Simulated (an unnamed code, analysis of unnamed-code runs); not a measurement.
# A hop of Mg in MgF2 (P4_2/mnm), charge −2

Wanted: path and barrier of a jump of Mg in MgF2 (P4_2/mnm) at charge −2. The case: V_Mg hop (3.6 Å), in a cell of 72 host atoms with 1 Mg taken out.

Calculated with the unnamed code; plane-wave PAW DFT, PBEsol; nudged elastic band between two relaxed defect structures at fixed charge in a uniform background; PAW set soft_1.

**1. The starting structure**

The cell holds 71 atoms: 23 Mg and 48 F. Cell: a = 9.279 Å, b = 9.279 Å, c = 9.191 Å, α = 90.0°, β = 90.0°, γ = 90.0°. It derives from MgF2 (space group P4_2/mnm). Nearest the centre at fractional (0.625, 0.625, 0.583): F70 at 0.84 Å, Mg61 at 1.81 Å, F48 at 2.22 Å, F28 at 2.22 Å, F65 at 2.32 Å, F66 at 2.69 Å, F64 at 2.69 Å, Mg67 at 2.82 Å. The cell carries charge −2.

The cell's shortest repeat is 9.2 Å.

**2. Relaxation of the start point, charge −2**

The ends come first: from an unrelaxed start the top is counted from too high an energy, and the barrier comes out too low. Small random displacements break the symmetry of the ideal sites, so that the defect can distort if it gains by it. The charge of −2 is set by the electron count, and a uniform background keeps the cell neutral.

Input file qm2.start/input.yaml:

```yaml
crystal:
  lattice:
    - [9.27873723, 0.0, 0.0]
    - [0.0, 9.27873723, 0.0]
    - [0.0, 0.0, 9.19092355]
  atoms:
    - { symbol: Mg, position: [0.25, 0.25, 0.16666667] }
    - { symbol: Mg, position: [0.0, 0.0, 0.0] }
    - { symbol: F, position: [0.34826869, 0.34826869, 0.0] }
    - { symbol: F, position: [0.40173131, 0.09826869, 0.16666667] }
    - { symbol: F, position: [0.15173131, 0.15173131, 0.0] }
    - { symbol: F, position: [0.09826869, 0.40173131, 0.16666667] }
    - { symbol: Mg, position: [0.25, 0.25, 0.5] }
    - { symbol: Mg, position: [0.0, 0.0, 0.33333333] }
    - { symbol: F, position: [0.34826869, 0.34826869, 0.33333333] }
    - { symbol: F, position: [0.40173131, 0.09826869, 0.5] }
    - { symbol: F, position: [0.15173131, 0.15173131, 0.33333333] }
    - { symbol: F, position: [0.09826869, 0.40173131, 0.5] }
    - { symbol: Mg, position: [0.25, 0.25, 0.83333333] }
    - { symbol: Mg, position: [0.0, 0.0, 0.66666667] }
    - { symbol: F, position: [0.34826869, 0.34826869, 0.66666667] }
    - { symbol: F, position: [0.40173131, 0.09826869, 0.83333333] }
    - { symbol: F, position: [0.15173131, 0.15173131, 0.66666667] }
    - { symbol: F, position: [0.09826869, 0.40173131, 0.83333333] }
    - { symbol: Mg, position: [0.25, 0.75, 0.16666667] }
    - { symbol: Mg, position: [0.0, 0.5, 0.0] }
    - { symbol: F, position: [0.34826869, 0.84826869, 0.0] }
    - { symbol: F, position: [0.40173131, 0.59826869, 0.16666667] }
    - { symbol: F, position: [0.15173131, 0.65173131, 0.0] }
    - { symbol: F, position: [0.09826869, 0.90173131, 0.16666667] }
    - { symbol: Mg, position: [0.25, 0.75, 0.5] }
    - { symbol: Mg, position: [0.0, 0.5, 0.33333333] }
    - { symbol: F, position: [0.34826869, 0.84826869, 0.33333333] }
    - { symbol: F, position: [0.40173131, 0.59826869, 0.5] }
    - { symbol: F, position: [0.15173131, 0.65173131, 0.33333333] }
    - { symbol: F, position: [0.09826869, 0.90173131, 0.5] }
    - { symbol: Mg, position: [0.25, 0.75, 0.83333333] }
    - { symbol: Mg, position: [0.0, 0.5, 0.66666667] }
    - { symbol: F, position: [0.34826869, 0.84826869, 0.66666667] }
    - { symbol: F, position: [0.40173131, 0.59826869, 0.83333333] }
    - { symbol: F, position: [0.15173131, 0.65173131, 0.66666667] }
    - { symbol: F, position: [0.09826869, 0.90173131, 0.83333333] }
    - { symbol: Mg, position: [0.75, 0.25, 0.16666667] }
    - { symbol: Mg, position: [0.5, 0.0, 0.0] }
    - { symbol: F, position: [0.84826869, 0.34826869, 0.0] }
    - { symbol: F, position: [0.90173131, 0.09826869, 0.16666667] }
    - { symbol: F, position: [0.65173131, 0.15173131, 0.0] }
    - { symbol: F, position: [0.59826869, 0.40173131, 0.16666667] }
    - { symbol: Mg, position: [0.75, 0.25, 0.5] }
    - { symbol: Mg, position: [0.5, 0.0, 0.33333333] }
    - { symbol: F, position: [0.84826869, 0.34826869, 0.33333333] }
    - { symbol: F, position: [0.90173131, 0.09826869, 0.5] }
    - { symbol: F, position: [0.65173131, 0.15173131, 0.33333333] }
    - { symbol: F, position: [0.59826869, 0.40173131, 0.5] }
    - { symbol: Mg, position: [0.75, 0.25, 0.83333333] }
    - { symbol: Mg, position: [0.5, 0.0, 0.66666667] }
    - { symbol: F, position: [0.84826869, 0.34826869, 0.66666667] }
    - { symbol: F, position: [0.90173131, 0.09826869, 0.83333333] }
    - { symbol: F, position: [0.65173131, 0.15173131, 0.66666667] }
    - { symbol: F, position: [0.59826869, 0.40173131, 0.83333333] }
    - { symbol: Mg, position: [0.75, 0.75, 0.16666667] }
    - { symbol: Mg, position: [0.5, 0.5, 0.0] }
    - { symbol: F, position: [0.84826869, 0.84826869, 0.0] }
    - { symbol: F, position: [0.90173131, 0.59826869, 0.16666667] }
    - { symbol: F, position: [0.65173131, 0.65173131, 0.0] }
    - { symbol: F, position: [0.59826869, 0.90173131, 0.16666667] }
    - { symbol: Mg, position: [0.75, 0.75, 0.5] }
    - { symbol: Mg, position: [0.5, 0.5, 0.33333333] }
    - { symbol: F, position: [0.84826869, 0.84826869, 0.33333333] }
    - { symbol: F, position: [0.90173131, 0.59826869, 0.5] }
    - { symbol: F, position: [0.65173131, 0.65173131, 0.33333333] }
    - { symbol: F, position: [0.59826869, 0.90173131, 0.5] }
    - { symbol: Mg, position: [0.75, 0.75, 0.83333333] }
    - { symbol: F, position: [0.84826869, 0.84826869, 0.66666667] }
    - { symbol: F, position: [0.90173131, 0.59826869, 0.83333333] }
    - { symbol: F, position: [0.65173131, 0.65173131, 0.66666667] }
    - { symbol: F, position: [0.59826869, 0.90173131, 0.83333333] }
total_charge: -2
basis:
  ecutwfc: 420
  xc_grid: 2
hamiltonian:
  xc: pbesol
  pseudopotentials: { kind: paw, paw: { folder: soft_1 }, xc_functional: pbe }
kpoints:
  mp_grid: { grid: [1, 1, 1], shift: [0.25, 0.25, 0.25] }
scf:
  occupations: { method: fixed }
  max_iter: 150
output:
  forces: true
relax:
  f_tol: 0.02
  max_steps: 70
  random_displacement: { amplitude: 0.03, seed: 2000 }
```

The run is started by

```
dft run input.yaml --threads 4 --pin off --max-ram 8478MiB --backend cpu --events-out ev --progress --plain --runs-dir out
```

Numbers of over 12 decimals in the logs are rounded to 6 here.

The program printed:

```text
[... repeated set-up lines and file paths are left out, and long positions are rounded to six places ...]
The last accepted step is kept in <dir> (removed where the run ends without a failure and the disk answers)
Engine: dft, aarch64-unknown-linux-gnu
Pseudopotentials: kind: paw
Pseudopotential: Mg, paw, valence charge 10, recommended cutoff 420 eV (normal), soft_1/Mg.paw
Pseudopotential: F, paw, valence charge 7, recommended cutoff 420 eV (normal), soft_1/F.paw
Functional definition: PBEsol
  exchange = pbesol_x
  correlation = pbesol_c
Crystal: 71 atoms, lattice volume = 791.292 Å³
Basis set: ecut = 420 eV, 15483 PW (Γ), exchange–correlation on 128×128×128 points (8 copies of the dense FFT grid, shifted against one another)
Bands: 355, of which v1, the nominal top of the filled ones, is band 284 counted from 1 (283 counted from 0)
Symmetry: 1 space group operations
k-points: 1
Non-local potential: Mg, projectors of the file, l = 0: 3, l = 1: 2, l = 2: 1
Non-local potential: F, projectors of the file, l = 0: 2, l = 1: 2, l = 2: 1
PAW form: soft (Blöchl's): semilocal exchange-correlation on the pseudo side does not see the compensation charge
PAW frozen core: Mg, regenerated for the run's functional, and the local potential with it (the file was generated under x = pbe(κ = 0.804, μ = 0.219515), c = pbe(β = 0.066725))
PAW frozen core: F, regenerated for the run's functional, and the local potential with it (the file was generated under x = pbe(κ = 0.804, μ = 0.219515), c = pbe(β = 0.066725))
PAW one-centre angular grid: Mg, 110 points (default); XC on 64 Gauss nodes
PAW one-centre angular grid: F, 110 points (default); XC on 64 Gauss nodes
Initial density: superposition of atomic densities (chi_scale 0.1, normalization cell, long waves kept (reshape's long-wave potential 0.66 eV rms))
Initial wavefunctions: pseudopotential atomic-orbital guess
Functional: x = pbesol(κ = 0.804, μ = 0.123457), c = pbesol(β = 0.046)
SCF iter   1: F=—  HF=-82522.755447 eV  |F-HF|=—  |Δ(HF+E_count)|=         —  Δρ=1.15e-1  dr2=6.99e1  ethr=3.10e-3  ⟨swp⟩=5.0  Hψ=1187  notcnv=0  defer=68
preconditioner: auto → Resta (q_TF=auto, 2.582 Å⁻¹)  ε∞=3.0  [insulator: Δε(μ)=3.868 eV  Ē_g=18.166 eV  n_scr=250 (ndim 8)  ℏωp=25.9 eV  f_vac=0.010  ε∞_Penn≈3.0]
SCF iter   2: F=—  HF=-82502.068512 eV  |F-HF|=—  |Δ(HF+E_count)|=    2.07e1  Δρ=4.48e-2  dr2=1.37e1  ethr=3.10e-3  ⟨swp⟩=3.0  Hψ=646  notcnv=0  defer=68
SCF iter   3: F=—  HF=-82499.743481 eV  |F-HF|=—  |Δ(HF+E_count)|=    2.33e0  Δρ=1.86e-2  dr2=3.04e0  ethr=2.41e-3  ⟨swp⟩=3.0  Hψ=576  notcnv=0  defer=67
SCF iter   4: F=—  HF=-82499.087036 eV  |F-HF|=—  |Δ(HF+E_count)|=   6.56e-1  Δρ=4.21e-3  dr2=1.59e-1  ethr=5.35e-4  ⟨swp⟩=2.0  Hψ=526  notcnv=0  defer=67
SCF iter   5: F=—  HF=-82499.086211 eV  |F-HF|=—  |Δ(HF+E_count)|=   8.25e-4  Δρ=2.35e-3  dr2=2.71e-2  ethr=2.81e-5  ⟨swp⟩=3.0  Hψ=441  notcnv=0  defer=69
SCF iter   6: F=—  HF=-82499.088786 eV  |F-HF|=—  |Δ(HF+E_count)|=   2.57e-3  Δρ=9.20e-4  dr2=4.35e-3  ethr=4.77e-6  ⟨swp⟩=2.0  Hψ=579  notcnv=0  defer=69
SCF iter   7: F=—  HF=-82499.092684 eV  |F-HF|=—  |Δ(HF+E_count)|=   3.90e-3  Δρ=1.62e-4  dr2=2.06e-4  ethr=7.66e-7  ⟨swp⟩=2.0  Hψ=440  notcnv=0  defer=69
SCF iter   8: F=—  HF=-82499.092927 eV  |F-HF|=—  |Δ(HF+E_count)|=   2.43e-4  Δρ=7.23e-5  dr2=2.42e-5  ethr=3.62e-8  ⟨swp⟩=2.0  Hψ=551  notcnv=0  defer=69
SCF iter   9: F=-82499.092929 eV  HF=-82499.092929 eV  |F-HF|=7.05e-8  |Δ(HF+E_count)|=   2.52e-6  Δρ=1.90e-5  dr2=1.76e-6  ethr=1.76e-9  ⟨swp⟩=4.0  Hψ=1107  notcnv=0
SCF 1 converged in 9 iterations: F = -82499.092929 eV  dr2 = 1.76e-6
  greatest PAW one-centre occupation: 1.000 electrons in one spin orbital (limit 2), on the Mg atom at site 7 (counted from 0), in its partial waves of l = 0
relax step   1: F+E_penalty+E_count = -82499.09292942 eV  Δ(F+E_penalty+E_count) = +0.000e0 eV  max|allowed force component| = 2.223e0 eV/Å  Δτ_max = 0.0000 Å  (9 SCF iters, dr2 threshold 1.00e-5 eV, accepted)
[... the SCF cycles and remarks between the steps are left out from here to the last step ...]
relax step   2: F+E_penalty+E_count = -82500.45011545 eV  Δ(F+E_penalty+E_count) = -1.357e0 eV  max|allowed force component| = 1.454e0 eV/Å  Δτ_max = 0.1613 Å  (5 SCF iters, dr2 threshold 1.00e-4 eV, accepted)
relax step   3: F+E_penalty+E_count = -82501.08621035 eV  Δ(F+E_penalty+E_count) = -6.361e-1 eV  max|allowed force component| = 7.699e-2 eV/Å  Δτ_max = 0.1342 Å  (6 SCF iters, dr2 threshold 1.00e-4 eV, accepted)
SCF iter   1: F=—  HF=-82501.087726 eV  |F-HF|=—  |Δ(HF+E_count)|=         —  Δρ=1.04e-3  dr2=3.15e-3  ethr=6.87e-6  ⟨swp⟩=4.0  Hψ=625  notcnv=0  defer=69
SCF iter   2: F=—  HF=-82501.087398 eV  |F-HF|=—  |Δ(HF+E_count)|=   3.27e-4  Δρ=5.29e-4  dr2=8.71e-4  ethr=5.55e-7  ⟨swp⟩=2.0  Hψ=596  notcnv=0  defer=69
SCF iter   3: F=—  HF=-82501.087371 eV  |F-HF|=—  |Δ(HF+E_count)|=   2.69e-5  Δρ=1.15e-4  dr2=5.45e-5  ethr=1.53e-7  ⟨swp⟩=2.0  Hψ=559  notcnv=0  defer=69
SCF iter   4: F=—  HF=-82501.088784 eV  |F-HF|=—  |Δ(HF+E_count)|=   1.41e-3  Δρ=2.71e-5  dr2=3.76e-6  ethr=9.59e-9  ⟨swp⟩=3.0  Hψ=501  notcnv=0  defer=67
SCF iter   5: F=—  HF=-82501.088785 eV  |F-HF|=—  |Δ(HF+E_count)|=   8.15e-7  Δρ=6.54e-6  dr2=2.81e-7  ethr=6.62e-10  ⟨swp⟩=2.0  Hψ=506  notcnv=0  defer=67
SCF iter   6: F=-82501.088785 eV  HF=-82501.088785 eV  |F-HF|=2.00e-8  |Δ(HF+E_count)|=   1.16e-7  Δρ=2.83e-6  dr2=4.08e-8  ethr=1.76e-11  ⟨swp⟩=4.0  Hψ=1086  notcnv=0
SCF 4 converged in 6 iterations: F = -82501.088785 eV  dr2 = 4.08e-8
relax step   4: F+E_penalty+E_count = -82501.08878478 eV  Δ(F+E_penalty+E_count) = -2.574e-3 eV  max|allowed force component| = 5.439e-3 eV/Å  Δτ_max = 0.0195 Å  (6 SCF iters, accepted)
SCF converged after 6 iterations
Free energy (F): -82501.088785 eV
Harris-Foulkes:  -82501.088785 eV  (|F-HF|=2.00e-8)
Internal energy: -82501.088785 eV  (E = F + TS)
E sigma→0 (E₀):  -82501.088785 eV
Fermi energy:    2.630359 eV
--- Per-component energies (eV) ---
  E_band       = -9699.297731
  E_kinetic    = 11198.813033
  E_local      = -66229.963273  (includes V_loc(G=0)·N_el)
  E_nonlocal   = 8697.862113
  E_hartree    = 23324.629439
  E_xc         = -4296.491729
  E_vxc        = -5549.617818  (∫ρ·V_xc dr)
  E_paw        = -16184.373847  (= ΣΔE_a)
  E_vpaw       = -4465.696840  (= ΣTr[D̂ρ^β])
  E_aug_tail   = 0.030398  (compensation charges beyond the density's cutoff)
  E_ewald      = -39014.986000
  E_core_change = 3.391081  (= ΣΔE_core)
  E_smearing   = -0.000000  (= −TS)
  E_closure    = 0.000000  (closes the sum)
  E_deformation_potential = -25.050840  (in the stress; not in F)
  Σ components = -82501.088785   (vs F -82501.088785, Δ=0.00e0)
--- Forces (eV/Å), atoms counted from 1 ---
  atom   1  Mg    -0.00006180     0.00075986    -0.00041030
  atom   2  Mg    -0.00015049    -0.00041599    -0.00084291
  [... 25 atoms left out ...]
  atom  28  F     -0.00071713     0.00118497     0.00143125
  [... 19 atoms left out ...]
  atom  48  F      0.00073275    -0.00132817     0.00140410
  [... 12 atoms left out ...]
  atom  61  Mg     0.00075775     0.00030435    -0.00482592
  atom  62  Mg     0.00009885     0.00009139     0.00499798
  [... 1 atom left out ...]
  atom  64  F      0.00046284    -0.00034668    -0.00141366
  atom  65  F      0.00027428     0.00014089    -0.00090361
  atom  66  F     -0.00054000     0.00035314    -0.00176455
  atom  67  Mg    -0.00018207    -0.00093811     0.00543950
  atom  68  F     -0.00090577    -0.00122906     0.00033752
  [... 1 atom left out ...]
  atom  70  F     -0.00214285    -0.00019010     0.00019832
  [... 1 atom left out ...]
  max |Σ_I F_I| component: 5.10e-5 eV/Å
--- Relaxed structure (4 steps of the walk, 4 accepted, 0 SCFs on fresh bases) ---
  F+E_penalty+E_count = -82501.08878478 eV   max|allowed force component| = 5.439e-3 eV/Å
  atoms:
    - { symbol: Mg, position: [0.249852, 0.249884, 0.166796] }
    - { symbol: Mg, position: [-0.000117, -4.079281076090862e-5, -0.000226] }
    [... 25 atoms left out ...]
    - { symbol: F, position: [0.391156, 0.608673, 0.475648] }
    [... 19 atoms left out ...]
    - { symbol: F, position: [0.608631, 0.391199, 0.475629] }
    [... 12 atoms left out ...]
    - { symbol: Mg, position: [0.744713, 0.744773, 0.502875] }
    - { symbol: Mg, position: [0.499873, 0.499924, 0.341134] }
    [... 1 atom left out ...]
    - { symbol: F, position: [0.902358, 0.597222, 0.498612] }
    - { symbol: F, position: [0.653644, 0.653699, 0.330320] }
    - { symbol: F, position: [0.597127, 0.902378, 0.498673] }
    - { symbol: Mg, position: [0.744758, 0.744825, 0.830663] }
    - { symbol: F, position: [0.850857, 0.850952, 0.666759] }
    [... 1 atom left out ...]
    - { symbol: F, position: [0.658469, 0.658309, 0.666792] }
    [... 1 atom left out ...]
```

Run time: 44 s. Hardware: 4 threads of Arm Neoverse V1, shared host; peak memory 1.5 GiB.

The steps of the relaxation:

| step | energy less that of the first step (eV) | largest force component (eV/Å) |
| --- | --- | --- |
| 1 | 0.0000 | 2.2234 |
| 2 | -1.3572 | 1.4535 |
| 3 | -1.9933 | 0.0770 |
| 4 | -1.9959 | 0.0054 |

The atoms that moved most (Å, from the sites as typed, ahead of the random displacement):

| atom | dx | dy | dz | length |
| --- | --- | --- | --- | --- |
| F54 | 0.096 | -0.098 | 0.226 | 0.264 |
| F48 | 0.097 | -0.097 | -0.225 | 0.264 |
| F28 | -0.097 | 0.097 | -0.225 | 0.263 |
| F34 | -0.097 | 0.097 | 0.225 | 0.263 |
| F41 | 0.060 | -0.084 | 0.031 | 0.108 |
| F47 | 0.059 | -0.084 | -0.031 | 0.107 |
| F27 | -0.059 | 0.084 | -0.031 | 0.107 |
| F45 | 0.083 | -0.059 | -0.032 | 0.107 |

Neighbours of Mg61 at the end:

| atom | distance (Å) |
| --- | --- |
| F70 | 1.885 |
| F65 | 1.986 |
| F66 | 2.004 |
| F64 | 2.004 |
| F68 | 2.052 |
| F63 | 2.058 |
| Mg67 | 3.013 |
| Mg55 | 3.090 |

Numbers from this step:

* free energy: -82501.0888 eV
* r.m.s. move of the farther half of the atoms: 0.05029 Å
* largest move from the ideal geometry of this structure, a common shift of the far atoms taken out: 0.2777 Å

The relaxation gained 1.996 eV and ended with a largest force component of 0.0054 eV/Å.

**3. Relaxation of the end point, charge −2**

The end point is relaxed in the same cell and settings, so that the two energies compare. Atoms more than 3.2 Å from the middle of the hop start where the first relaxation left them, the nearer ones on or close to their ideal places, with small random displacements.

Input file qm2.end/input.yaml:

```yaml
crystal:
  lattice:
    - [9.27873723, 0.0, 0.0]
    - [0.0, 9.27873723, 0.0]
    - [0.0, 0.0, 9.19092355]
  atoms:
    - { symbol: Mg, position: [0.24986695, 0.24985326, 0.16641156] }
    - { symbol: Mg, position: [-0.00010226, -7.19e-05, -0.00061099] }
[... 25 atom lines left out ...]
    - { symbol: F, position: [0.40173131, 0.59826869, 0.5] }
[... 5 atom lines left out ...]
    - { symbol: F, position: [0.40173131, 0.59826869, 0.83333333] }
[... 13 atom lines left out ...]
    - { symbol: F, position: [0.59826869, 0.40173131, 0.5] }
[... 5 atom lines left out ...]
    - { symbol: F, position: [0.59826869, 0.40173131, 0.83333333] }
[... 6 atom lines left out ...]
    - { symbol: Mg, position: [0.5, 0.5, 0.666667] }
    - { symbol: Mg, position: [0.5, 0.5, 0.33333333] }
[... 1 atom line left out ...]
    - { symbol: F, position: [0.90173131, 0.59826869, 0.5] }
    - { symbol: F, position: [0.65173131, 0.65173131, 0.33333333] }
    - { symbol: F, position: [0.59826869, 0.90173131, 0.5] }
    - { symbol: Mg, position: [0.75, 0.75, 0.83333333] }
    - { symbol: F, position: [0.84826869, 0.84826869, 0.66666667] }
[... 1 atom line left out ...]
    - { symbol: F, position: [0.65173131, 0.65173131, 0.66666667] }
    - { symbol: F, position: [0.597146, 0.90235516, 0.83449138] }
total_charge: -2
basis:
  ecutwfc: 420
  xc_grid: 2
hamiltonian:
  xc: pbesol
  pseudopotentials: { kind: paw, paw: { folder: soft_1 }, xc_functional: pbe }
kpoints:
  mp_grid: { grid: [1, 1, 1], shift: [0.25, 0.25, 0.25] }
scf:
  occupations: { method: fixed }
  max_iter: 150
output:
  forces: true
relax:
  f_tol: 0.02
  max_steps: 70
  random_displacement: { amplitude: 0.01, seed: 2000 }
```

The program printed:

```text
[...]
Crystal: 71 atoms, lattice volume = 791.292 Å³
Basis set: ecut = 420 eV, 15483 PW (Γ), exchange–correlation on 128×128×128 points (8 copies of the dense FFT grid, shifted against one another)
Bands: 355, of which v1, the nominal top of the filled ones, is band 284 counted from 1 (283 counted from 0)
Symmetry: 1 space group operations
k-points: 1
[...]
SCF iter   1: F=—  HF=-82522.395210 eV  |F-HF|=—  |Δ(HF+E_count)|=         —  Δρ=1.15e-1  dr2=7.01e1  ethr=3.10e-3  ⟨swp⟩=5.0  Hψ=1192  notcnv=0  defer=68
[...]
SCF iter   9: F=-82498.667569 eV  HF=-82498.667567 eV  |F-HF|=1.32e-6  |Δ(HF+E_count)|=   2.95e-6  Δρ=1.35e-5  dr2=1.05e-6  ethr=1.76e-9  ⟨swp⟩=4.0  Hψ=1108  notcnv=0
SCF 1 converged in 9 iterations: F = -82498.667569 eV  dr2 = 1.05e-6
[...]
[... 1 atom left out ...]
  max |Σ_I F_I| component: 2.68e-5 eV/Å
--- Relaxed structure (5 steps of the walk, 5 accepted, 0 SCFs on fresh bases) ---
  F+E_penalty+E_count = -82501.08864465 eV   max|allowed force component| = 1.284e-2 eV/Å
  atoms:
    - { symbol: Mg, position: [0.249860, 0.249883, 0.166780] }
    - { symbol: Mg, position: [-0.001860, -0.001834, -0.000214] }
    [... 25 atoms left out ...]
    - { symbol: F, position: [0.395626, 0.593583, 0.499780] }
    [... 19 atoms left out ...]
    - { symbol: F, position: [0.593536, 0.395614, 0.499777] }
    [... 12 atoms left out ...]
    - { symbol: Mg, position: [0.500255, 0.500267, 0.666561] }
    - { symbol: Mg, position: [0.500256, 0.500272, 0.332972] }
    [... 1 atom left out ...]
    - { symbol: F, position: [0.908336, 0.591393, 0.499789] }
    - { symbol: F, position: [0.641230, 0.641159, 0.308999] }
    - { symbol: F, position: [0.591320, 0.908321, 0.499789] }
    - { symbol: Mg, position: [0.749883, 0.749900, 0.825165] }
    - { symbol: F, position: [0.858501, 0.858584, 0.690568] }
    [... 1 atom left out ...]
    - { symbol: F, position: [0.641208, 0.641148, 0.690684] }
    [... 1 atom left out ...]
[key lines of the parts left out:]
SCF converged after 3 iterations
Free energy (F): -82501.088645 eV
Fermi energy:    2.626946 eV
```

Wall time 50 s (4 threads); peak memory 1.5 GiB.

Relaxation path:

| step | energy less that of the first step (eV) | largest force component (eV/Å) |
| --- | --- | --- |
| 1 | 0.0000 | 2.4022 |
| 2 | -1.6642 | 1.6388 |
| 3 | -2.4178 | 0.1378 |
| 4 | -2.4211 | 0.0129 |
| 5 | -2.4211 | 0.0128 |

The atoms that moved most (Å, from the sites as typed, ahead of the random displacement):

```csv
atom,dx,dy,dz,length
F63,0.098,0.098,-0.231,0.269
F65,-0.097,-0.098,-0.224,0.263
F70,-0.097,-0.098,0.220,0.260
F68,0.095,0.096,0.219,0.258
F39,-0.105,0.080,-0.031,0.135
F21,0.079,-0.105,-0.031,0.135
F24,0.093,0.048,-0.031,0.110
F40,0.048,0.093,-0.031,0.109
```

Neighbours of Mg61 at the end:

```
atom  distance (Å)
 F70         1.862
 F15         2.002
 F48         2.010
 F28         2.010
 F34         2.039
 F54         2.039
Mg56         3.062
Mg62         3.066
```

Numbers from this step:

```yaml
free_energy: -82501.0886 eV
r_m_s_move_of_the_farther_half_of_the_atoms: 0.04058 Å
largest_move_from_the_ideal_geometry_of_this_structure_a_common_shift_of_the_far_atoms_taken_out: 0.2748 Å
```

The relaxation gained 2.421 eV and ended with a largest force component of 0.013 eV/Å. The end lies within 1 meV of the start.

(Part 1 of 3 ends here.)

[Logs are printed without paths, hosts, clocks, repeated set-up lines and the standing remarks that a program may print on its own settings, such as how far it seeks lower states.]

[Hosts, paths, dates, database ids (printed as entryN), source tags and the programs' standing remarks are cut or masked in the printed files.]
